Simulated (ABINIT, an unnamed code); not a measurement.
# BAs (P6_3mc): changed settings of a GW run in ABINIT

What do changed inputs do to GW on BAs (P6_3mc)?

Program: ABINIT 10.8.3. Level of theory: LDA and many-body steps on it, plane waves. Results are calculated unless marked as measured.

### 1. Starting point

The structure is hexagonal, space group P6_3mc (No. 186). Conventional cell: a = 3.391 Å, b = 3.391 Å, c = 5.610 Å, α = 90.00°, β = 90.00°, γ = 120.00°. Nearest to B lie 4 As at 2.08 to 2.10 Å. Nearest to As lie 4 B at 2.08 to 2.10 Å. Farther neighbours are not listed.

The cell and positions are those that the Materials Project relaxed with its own functionals (PBE, PBE+U or r2SCAN), kept fixed. This is not the form that BAs usually takes at ambient conditions.

### 2. Screening, 3×3×2 mesh, 94 bands, screening to 141.5 eV

This step: ABINIT 10.8.3; RPA screening on LDA, plane waves, norm-conserving pseudopotentials.

The RPA dielectric matrix is built and inverted for each q.

The input, run.abi:

```
acell 3*1.0 Angstrom
rprim 
  3.390934005812 -0.000000000003 0.000000000000
  -1.695467002904 2.936634991591 0.000000000000
  0.000000000000 0.000000000000 5.609546000000
ntypat 2
znucl 5 33
natom 4
typat 1 1 2 2
xred 
  0.333333333333 0.666666666667 0.374676000000
  0.666666666667 0.333333333333 0.874676000000
  0.333333333333 0.666666666667 0.000323000000
  0.666666666667 0.333333333333 0.500323000000
pp_dirpath "pseudos"
pseudos "B.upf, As.upf"
ecut 44
ngkpt 3 3 2
nshiftk 1
shiftk 0 0 0
kptopt 1
chksymbreak 0
istwfk *1
occopt 1
irdwfk 1
optdriver 3
nband 94
ecuteps 5.2
inclvkb 2
awtr 1
symchi 1
indata_prefix "in"
outdata_prefix "out"
tmpdata_prefix "tmp"
```

Launch:

```
$ OMP_NUM_THREADS=1 mpirun -n 4 abinit run.abi > log
```

The program printed:

```text
.Version 10.8.3 of ABINIT. v10.8.2 released Aug 2026.

 Symmetries : space group P6_3 m c (#186); Bravais hP (primitive hexag.)
[... echo of the input left out ...]
== DATASET  1 ==================================================================
-   mpi_nproc: 4, omp_nthreads: 1 (-1 if OMP is not activated)

--- !DatasetInfo
iteration_state: {dtset: 1, }
dimensions: {natom: 4, nkpt: 6, mband: 94, nsppol: 1, nspinor: 1, nspden: 1, mpw: 5275, }
cutoff_energies: {ecut:  44.0, pawecutdg:  -1.0, }
electrons: {nelect:   5.20000000E+01, charge:   0.00000000E+00, occopt:   1.00000000E+00, tsmear:   1.00000000E-02, }

 SCREENING: Calculation of the susceptibility and dielectric matrices

 Based on a program developped by R.W. Godby, V. Olevano, G. Onida, and L. Reining.
 Incorporated in ABINIT by V. Olevano, G.-M. Rignanese, and M. Torrent.
.Using double precision arithmetic ; gwpc =  8

[... cell and pseudopotentials left out ...]
--------------------------------------------------------------------------------

 ==== K-mesh for the wavefunctions ====
 Number of points in the irreducible wedge :     6
[... list of points left out ...]
 Together with 12 symmetry operations and time-reversal symmetry
 yields    18 points in the full Brillouin Zone.

 ==== Q-mesh for the screening function ====
 Number of points in the irreducible wedge :     6
[... list of points left out ...]
 Together with 12 symmetry operations and time-reversal symmetry
 yields    18 points in the full Brillouin Zone.

 setmesh: FFT mesh size selected  =    27x   27x   48
          total number of points  =        34992

 vcoul_init : cutoff-mode = AUXILIARY_FUNCTION
 q-points for optical limit:   1
     1)      0.000010    0.000020    0.000030

- screening: taking advantage of time-reversal symmetry
- Maximum band index for partially occupied states nbvw = 26
- Remaining bands to be divided among processors   nbcw = 68
- Number of bands treated by each node ~17

 Number of electrons calculated from density =   52.0000; Expected =   52.0000
 average of density, n =  0.137946
 r_s =    1.2006
 omega_plasma =   35.8270 [eV]

 calculating chi0 at frequencies [eV] :
  1    0.000000E+00    0.000000E+00
  2    0.000000E+00    3.582700E+01

--------------------------------------------------------------------------------
  q-point number  1        q = ( 0.000000, 0.000000, 0.000000) [r.l.u.]
--------------------------------------------------------------------------------
[... chi0 elements left out ...]
 For q-point:  0.000010 0.000020 0.000030
  dielectric constant =  14.0730
  dielectric constant without local fields =  15.6358

  Average fulfillment of the sum rule on Im[epsilon] for q-point    1 :     33.11  [%]
[... wings left out ...]
  q-point number  2        q = ( 0.333333, 0.000000, 0.000000) [r.l.u.]
--------------------------------------------------------------------------------
[... chi0 elements left out ...]
  Average fulfillment of the sum rule on Im[epsilon] for q-point    2 :     35.46  [%]

 [... 4 further q-points ...]
```

Run time: 18 s. Hardware: 4 MPI ranks of Arm Neoverse V2, shared host; peak memory 1 GiB; 71 s of CPU time.

This step gave:

```
ε∞ with local fields, on this mesh, along the program's q direction : 14.07
the same without local fields                                       : 15.64
plasma frequency                                                    : 35.83 eV
plane waves in the screening matrix                                 : 233
```

Local fields lower ε∞ by 10 %. On a Γ-centred mesh this coarse the value itself is usually too large, while a short band sum pulls it down.

### 3. Base

The self-energy is evaluated for the states that the input lists, and the levels follow from it, in one-shot runs by the linearised quasiparticle equation.

This step: G0W0 on LDA, plane waves, norm-conserving pseudopotentials.

run.abi: that of step 2 with these lines changed.

```diff
@@ -25,8 +25,17 @@
 irdwfk 1
-optdriver 3
+optdriver 4
 nband 94
+gwcalctyp 0
+ecutsigx 44
+symsigma 1
+nkptgw 2
+kptgw 
+  0.0000000000 0.0000000000 0.0000000000
+  0.3333333333 0.3333333333 0.0000000000
+bdgw 
+  25 29
+  24 29
 ecuteps 5.2
-inclvkb 2
-awtr 1
-symchi 1
+irdscr 1
+ppmodel 1
 indata_prefix "in"
```

The program printed:

```text
.Version 10.8.3 of ABINIT. v10.8.2 released Aug 2026.

 Symmetries : space group P6_3 m c (#186); Bravais hP (primitive hexag.)
[... echo of the input left out ...]
== DATASET  1 ==================================================================
-   mpi_nproc: 4, omp_nthreads: 1 (-1 if OMP is not activated)

--- !DatasetInfo
iteration_state: {dtset: 1, }
dimensions: {natom: 4, nkpt: 6, mband: 94, nsppol: 1, nspinor: 1, nspden: 1, mpw: 5275, }
cutoff_energies: {ecut:  44.0, pawecutdg:  -1.0, }
electrons: {nelect:   5.20000000E+01, charge:   0.00000000E+00, occopt:   1.00000000E+00, tsmear:   1.00000000E-02, }

 SIGMA: Calculation of the GW corrections

 Based on a program developped by R.W. Godby, V. Olevano, G. Onida, and L. Reining.
 Incorporated in ABINIT by V. Olevano, G.-M. Rignanese, and M. Torrent.
.Using double precision arithmetic ; gwpc =  8

[... cell and pseudopotentials left out ...]
--------------------------------------------------------------------------------

 ==== K-mesh for the wavefunctions ====
 Number of points in the irreducible wedge :     6
[... list of points left out ...]
 Together with 12 symmetry operations and time-reversal symmetry
 yields    18 points in the full Brillouin Zone.

 ==== Q-mesh for screening function ====
 Number of points in the irreducible wedge :     6
[... list of points left out ...]
 Together with 12 symmetry operations and time-reversal symmetry
 yields    18 points in the full Brillouin Zone.

 vcoul_init : cutoff-mode = AUXILIARY_FUNCTION
 q-points for optical limit:   1
     1)      0.000010    0.000020    0.000030
 setmesh: FFT mesh size selected  =    36x   36x   64
          total number of points  =        82944

 Number of electrons calculated from density =   52.0000; Expected =   52.0000
 average of density, n =  0.137946
 r_s =    1.2006
 omega_plasma =   35.8270 [eV]

 === KS Band Gaps ===
  >>>> For spin  1
   Minimum direct gap =   2.0288 [eV], located at k-point      :   0.0000  0.0000  0.0000
   Fundamental gap    =   1.3774 [eV], Top of valence bands at :   0.0000  0.0000  0.0000
                                       Bottom of conduction at :   0.3333  0.3333  0.0000
 SIGMA fundamental parameters:
 PLASMON POLE MODEL  1
 number of plane-waves for SigmaX                 5275
 number of plane-waves for SigmaC and W            233
 number of plane-waves for wavefunctions          5275
 number of bands                                    94
 number of independent spin polarizations            1
 number of spinorial components                      1
 number of k-points in IBZ                           6
 number of q-points in IBZ                           6
 number of symmetry operations                      12
 number of k-points in BZ                           18
 number of q-points in BZ                           18
 number of frequencies for dSigma/dE                 9
 frequency step for dSigma/dE [eV]                0.25
 number of omega for Sigma on real axis              0
 max omega for Sigma on real axis  [eV]           0.00
 zcut for avoiding poles [eV]                     0.10

 EPSILON^-1 parameters (SCR file):
 dimension of the eps^-1 matrix on file            233
 dimension of the eps^-1 matrix used               233
 number of plane-waves for wavefunctions          5275
 number of bands                                    94
 number of q-points in IBZ                           6
 number of frequencies                               2
 number of real frequencies                          1
 number of imag frequencies                          1

 matrix elements of self-energy operator (all in [eV])

 Perturbative Calculation

--- !SelfEnergy_ee
iteration_state: {dtset: 1, }
kpoint     : [   0.000,    0.000,    0.000, ]
spin       : 1
KS_gap     :    2.029
QP_gap     :    2.708
Delta_QP_KS:    0.680
data: !SigmaeeData |
     Band     E0 <VxcDFT>   SigX SigC(E0)      Z dSigC/dE  Sig(E)    E-E0       E
       25   7.671 -14.446 -15.805   1.508   0.806  -0.240 -14.326   0.121   7.792
       26   7.671 -14.446 -15.805   1.508   0.806  -0.240 -14.326   0.121   7.792
       27   9.700 -13.516  -8.127  -4.395   0.806  -0.241 -12.715   0.800  10.500
       28  10.385 -12.997  -7.858  -3.986   0.811  -0.233 -12.061   0.936  11.321
       29  10.385 -12.997  -7.858  -3.986   0.811  -0.233 -12.061   0.936  11.321

--- !SelfEnergy_ee
iteration_state: {dtset: 1, }
kpoint     : [   0.333,    0.333,    0.000, ]
spin       : 1
KS_gap     :    5.814
QP_gap     :    6.513
Delta_QP_KS:    0.699
data: !SigmaeeData |
     Band     E0 <VxcDFT>   SigX SigC(E0)      Z dSigC/dE  Sig(E)    E-E0       E
       24   3.000 -12.834 -15.443   2.458   0.795  -0.258 -12.954  -0.121   2.879
       25   3.000 -12.834 -15.443   2.458   0.795  -0.258 -12.954  -0.121   2.879
       26   3.235 -12.875 -15.439   2.396   0.796  -0.256 -13.009  -0.134   3.101
       27   9.049 -10.480  -5.915  -3.880   0.824  -0.213  -9.915   0.565   9.614
       28  13.592 -13.579  -6.965  -5.312   0.785  -0.274 -12.557   1.022  14.614
       29  13.592 -13.579  -6.965  -5.312   0.785  -0.274 -12.557   1.022  14.614

== END DATASET(S) ==============================================================
================================================================================

 -outvars: echo values of variables after computation  --------
           etotal      0.0000000000E+00
            nband          94
             nkpt           6
          spgroup         186
 [... the other variables as echoed above ...]

 Calculation completed.
```

Elapsed: 6.9 s, on 4 MPI ranks; peak memory 0.76 GiB.

Numbers from this step:

- G0W0 gap on the points computed: 1.822 eV
- starting gap on the mesh: 1.377 eV
- k of the valence top: 0, 0, 0
- k of the conduction bottom: 0.3333, 0.3333, 0
- Z at the valence top: 0.806
- Z at the conduction bottom: 0.824
- least direct G0W0 gap on the computed points: 2.708 eV

The gap on the mesh goes from 1.38 eV to 1.82 eV, a correction of +0.44 eV.

### 4. Broadening of the poles

run.abi: that of step 3 with these lines changed.

```diff
@@ -40,2 +40,3 @@
 ppmodel 1
+zcut 1.0 eV
 indata_prefix "in"
```

The program printed:

```text
.Version 10.8.3 of ABINIT. v10.8.2 released Aug 2026.

 Symmetries : space group P6_3 m c (#186); Bravais hP (primitive hexag.)
[... echo of the input left out ...]
== DATASET  1 ==================================================================
-   mpi_nproc: 4, omp_nthreads: 1 (-1 if OMP is not activated)

--- !DatasetInfo
iteration_state: {dtset: 1, }
dimensions: {natom: 4, nkpt: 6, mband: 94, nsppol: 1, nspinor: 1, nspden: 1, mpw: 5275, }
cutoff_energies: {ecut:  44.0, pawecutdg:  -1.0, }
electrons: {nelect:   5.20000000E+01, charge:   0.00000000E+00, occopt:   1.00000000E+00, tsmear:   1.00000000E-02, }

 SIGMA: Calculation of the GW corrections

 Based on a program developped by R.W. Godby, V. Olevano, G. Onida, and L. Reining.
 Incorporated in ABINIT by V. Olevano, G.-M. Rignanese, and M. Torrent.
.Using double precision arithmetic ; gwpc =  8

[... cell and pseudopotentials left out ...]
--------------------------------------------------------------------------------

 ==== K-mesh for the wavefunctions ====
 Number of points in the irreducible wedge :     6
[... list of points left out ...]
 Together with 12 symmetry operations and time-reversal symmetry
 yields    18 points in the full Brillouin Zone.

 ==== Q-mesh for screening function ====
 Number of points in the irreducible wedge :     6
[... list of points left out ...]
 Together with 12 symmetry operations and time-reversal symmetry
 yields    18 points in the full Brillouin Zone.

 vcoul_init : cutoff-mode = AUXILIARY_FUNCTION
 q-points for optical limit:   1
     1)      0.000010    0.000020    0.000030
 setmesh: FFT mesh size selected  =    36x   36x   64
          total number of points  =        82944

 Number of electrons calculated from density =   52.0000; Expected =   52.0000
[...]
number of omega for Sigma on real axis              0
 max omega for Sigma on real axis  [eV]           0.00
 zcut for avoiding poles [eV]                     1.00

 EPSILON^-1 parameters (SCR file):
 dimension of the eps^-1 matrix on file            233
 dimension of the eps^-1 matrix used               233
 number of plane-waves for wavefunctions          5275
 number of bands                                    94
 number of q-points in IBZ                           6
 number of frequencies                               2
 number of real frequencies                          1
 number of imag frequencies                          1

 matrix elements of self-energy operator (all in [eV])

 Perturbative Calculation

--- !SelfEnergy_ee
iteration_state: {dtset: 1, }
kpoint     : [   0.000,    0.000,    0.000, ]
spin       : 1
KS_gap     :    2.029
QP_gap     :    2.708
Delta_QP_KS:    0.679
data: !SigmaeeData |
     Band     E0 <VxcDFT>   SigX SigC(E0)      Z dSigC/dE  Sig(E)    E-E0       E
       25   7.671 -14.446 -15.805   1.508   0.806  -0.240 -14.326   0.121   7.792
       26   7.671 -14.446 -15.805   1.508   0.806  -0.240 -14.326   0.121   7.792
       27   9.700 -13.516  -8.127  -4.396   0.806  -0.241 -12.715   0.800  10.500
[...]
--- !SelfEnergy_ee
iteration_state: {dtset: 1, }
kpoint     : [   0.333,    0.333,    0.000, ]
spin       : 1
KS_gap     :    5.814
QP_gap     :    6.513
Delta_QP_KS:    0.699
data: !SigmaeeData |
     Band     E0 <VxcDFT>   SigX SigC(E0)      Z dSigC/dE  Sig(E)    E-E0       E
[...]
28  13.592 -13.579  -6.965  -5.314   0.786  -0.273 -12.557   1.021  14.613
       29  13.592 -13.579  -6.965  -5.314   0.786  -0.273 -12.557   1.021  14.613

== END DATASET(S) ==============================================================
================================================================================

 -outvars: echo values of variables after computation  --------
           etotal      0.0000000000E+00
            nband          94
             nkpt           6
          spgroup         186
 [... the other variables as echoed above ...]

 Calculation completed.
```

Elapsed: 7 s, on 4 MPI ranks; peak memory 0.76 GiB; 27 s of CPU time.

This step gave:

```yaml
g0w0_gap_on_the_points_computed: 1.822 eV
starting_gap_on_the_mesh: 1.377 eV
k_of_the_valence_top: 0, 0, 0
k_of_the_conduction_bottom: 0.3333, 0.3333, 0
z_at_the_valence_top: 0.806
z_at_the_conduction_bottom: 0.824
least_direct_g0w0_gap_on_the_computed_points: 2.708 eV
```

Against G0W0 in ABINIT (3×3×2 mesh, 94 bands, screening to 141.5 eV, Godby-Needs plasmon pole), the gap moves by +0.000 eV.

### 5. The runs together

Times are wall times on 4 MPI ranks of Arm Neoverse V2, shared host, good to a factor of about two. A run's time includes the screening step that it read.

```csv
run,mesh,bands,screening cutoff (eV),DFT gap (eV),gap on the mesh (eV),direct (eV),ε∞ used,time
base,3×3×2,94,141.5,1.377,1.822,2.708,14.07,25 s
broadening of the poles,3×3×2,94,141.5,1.377,1.822,2.708,14.07,25 s
```

### 6. Results

* base: 1.822 eV
* broadening of the poles: 1.822 eV
* known limits: not at the basis limit; no spin-orbit coupling; coarse k mesh

Broadening of the poles: no change against base (keys changed: zcut). Bands and cutoff are finite, so the gap is not at the basis limit. The miss can reach some tenths of an eV and take either sign; the mesh is an error of its own. In the G0W0 runs levels were corrected at 2 k points alone, so a gap called «on the mesh» is the least over those, and an edge elsewhere would be missed. A denser mesh or path gives a starting gap of 1.10 eV: the GW mesh misses a band edge, so its gaps are not the fundamental one. The 3×3×2 mesh is coarse for this cell, which bears on the long-range parts of exchange and screening. The many-body steps are scalar-relativistic: spin-orbit coupling is not in them.

[Paths, hosts, dates, memory and timing lines, banners, echoed tables and standing remarks are left out of the program output.]

[Logs are printed without paths, hosts, clocks, repeated set-up lines and the standing remarks that a program may print on its own settings, such as how far it seeks lower states.]

[Runs of the session that timed out or met a known fault of the program may be left out.]

[Hosts, paths, dates, database ids (printed as entryN), source tags and the programs' standing remarks are cut or masked in the printed files.]

[G0W0 gaps are taken among the corrected bands and points alone; a level outside them can change the order at an edge.]

[Where the unnamed code stands beside ABINIT at settings called matched, ABINIT's density can come from a denser mesh and the files from another edition; pairs whose starting gaps differed by over 0.03 eV were left out, so agreement reads better than it is.]
